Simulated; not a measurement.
## LiF (Griceite, Fm-3m): ε∞ across the axis, mean against strain, fitted and tested on a withheld row

System: LiF (Griceite, Fm-3m), 1 Li and 1 F in the cell. From the study “LiF (Griceite, Fm-3m) under biaxial strain in the (001) plane”.

Method: DFT PBE, scalar-relativistic, plane waves, PAW; PAW set soft_1. Settings shared by all rows: cutoff 420 eV. Only the zone centre was solved, so an instability at another wavevector cannot show here.

Stress is positive in compression; energies are extrapolated to zero smearing, and E0 is that at rest; the axis is the normal of the plane; the edges not held and the atoms are relaxed in each cell.

Computed values, one withheld:

| strain (%) | ε∞ across the axis, mean |
| --- | --- |
| -4 | 2.0448 |
| -3 | ? |
| -2 | 2.0478 |
| -1 | 2.0484 |
| 0 | 2.0484 |
| 1 | 2.0477 |
| 2 | 2.0466 |
| 3 | 2.0450 |
| 4 | 2.0428 |

Q: Choose a law, fit it, and give the withheld ε∞ across the axis, mean (strain = -3 %).

**Law.** No simple law fixes how ε∞ follows the strain; it is smooth while the state stays the same, so a cubic is fitted. In symbols, ε∞ = c0 + c1 x + c2 x² + c3 x³, x in %.

**Fit.** Least squares on 8 rows gives c0 = 2.04835, c1 = -3.1970e-4, c2 = -2.8427e-4 and c3 = 4.4923e-6.

| strain (%) | computed | fit | computed − fit |
| --- | --- | --- | --- |
| -4 | 2.0448 | 2.04479 | 0.00001 |
| -2 | 2.0478 | 2.04782 | -0.00002 |
| -1 | 2.0484 | 2.04838 | 0.00002 |
| 0 | 2.0484 | 2.04835 | 0.00005 |
| 1 | 2.0477 | 2.04775 | -0.00005 |
| 2 | 2.0466 | 2.04661 | -0.00001 |
| 3 | 2.0450 | 2.04495 | 0.00005 |
| 4 | 2.0428 | 2.04281 | -0.00001 |

At zero strain ε∞ changes by -0.0156 % for each percent of strain.

**Prediction.** At strain = -3 % the law predicts 2.04663. The computed value is 2.0466, within one unit of its last digit of the prediction. The row lies between fitted rows, so this is an interpolation. The miss is of the size of the rounding of the printed values.

Wall times in the study that this comes from, which may hold more runs than are used here (PBE, LiF, 2 atoms, cutoff 420 eV), all on 4 threads of Arm Neoverse N1, shared host:

| run | k-mesh | runs | wall time |
| --- | --- | --- | --- |
| cell relaxation | 10×10×10 | 1 | 2.4 s |
| cell relaxation | 12×12×12 | 9 | 2 to 6.4 s each |
| DFPT phonons | 12×12×12 | 9 | 4.7 to 19 s each |

[Hosts, paths, dates, database ids (printed as entryN), source tags and the programs' standing remarks are cut or masked in the printed files.]
